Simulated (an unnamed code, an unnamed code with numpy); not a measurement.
## BeSe: pressure against V/V0, fitted and tested on a withheld row

The database entry behind the starting cell differs from later determinations by our own check (about 1.3 % short), so it need not match the best structure at ambient conditions.

System: BeSe, 1 Be and 1 Se in the cell, space group F-43m. Cell as run: a = 3.593, b = 3.593, c = 3.593 Å, angles 60.0, 60.0, 60.0°, 2 atoms. From the study “BeSe: band edges against volume”.

Method: DFT LDA, scalar-relativistic, plane waves, PAW (unnamed code). Settings shared by all rows: cutoff 420 eV, 10×10×10 k-mesh. A parabola through the 4 points from -4.4 to 5.9 GPa with the conduction minimum at X gives a gap of 2.40 eV and a slope of -26 meV/GPa at zero pressure. Semilocal functionals usually give gaps that are too small, and light masses that are too light along with them. Spin–orbit coupling is left out, which can shift and split bands of the heavier elements.

Computed values, one withheld:

```csv
V/V0,pressure (GPa)
0.85,18.68
0.9,10.85
0.94,?
0.97,2.71
1.03,-2.34
1.06,-4.37
```

Q: Choose a law, fit it, and give the withheld pressure (V/V0 = 0.94).

**Law.** The bulk modulus is B = −dP/d ln V, and it changes with volume, so the pressure is fitted as a parabola in u = ln(V/0.97). In symbols, P = c0 + c1 u + c2 u², with pressure in GPa.

**Fit.** Least squares on 5 rows gives c0 = 2.6766, c1 = -95.8085 and c2 = 190.288.

```csv
V/V0,u,computed,fit,computed − fit
0.85,-0.13206,18.68,18.648,0.032
0.9,-0.074901,10.85,10.920,-0.070
0.97,0,2.71,2.677,0.033
1.03,0.060018,-2.34,-2.388,0.048
1.06,0.088728,-4.37,-4.326,-0.044
```

At V = 0.97, where u = 0, the slope gives B = −dP/d ln V = 95.8 GPa. The fit crosses zero pressure at u = 0.0297, V = 0.9992.

**Prediction.** At V/V0 = 0.94, u = -0.031416, so the law predicts 5.874 GPa. The computed value is 5.86 GPa, 0.014 below the prediction (0.2 % of it). The row lies between fitted rows, so this is an interpolation. The miss is smaller than the rms residual of the fit, 0.048.

Measured cost of this study's runs, whether or not they are used above (unnamed code, LDA, BeSe, 2 atoms, cutoff 420 eV), all on 4 threads of Arm Neoverse V2, shared host:

| run | k-mesh | dense mesh | runs | wall time |
| --- | --- | --- | --- | --- |
| SCF | 6×6×6 | – | 1 | 0.32 s |
| cell relaxation | 10×10×10 | – | 2 | 1.1 to 1.9 s each |
| SCF | 10×10×10 | – | 6 | 0.46 to 0.6 s each |
| SCF, dense-mesh levels and bands, from a saved state | 10×10×10 | 16×16×16 | 5 | 1.5 to 1.6 s each |
| SCF and states at listed k-points, from a saved state | 10×10×10 | – | 6 | 1.1 to 1.2 s each |
| SCF, dense-mesh levels and bands, from a saved state | 10×10×10 | 18×18×18 | 1 | 1.7 s |

[Launcher and loader lines and one remark on files are left out of these logs.]

[Logs are printed without paths, hosts, clocks, repeated set-up lines and the standing remarks that a program may print on its own settings, such as how far it seeks lower states.]

[Hosts, paths, dates, database ids (printed as entryN), source tags and the programs' standing remarks are cut or masked in the printed files.]
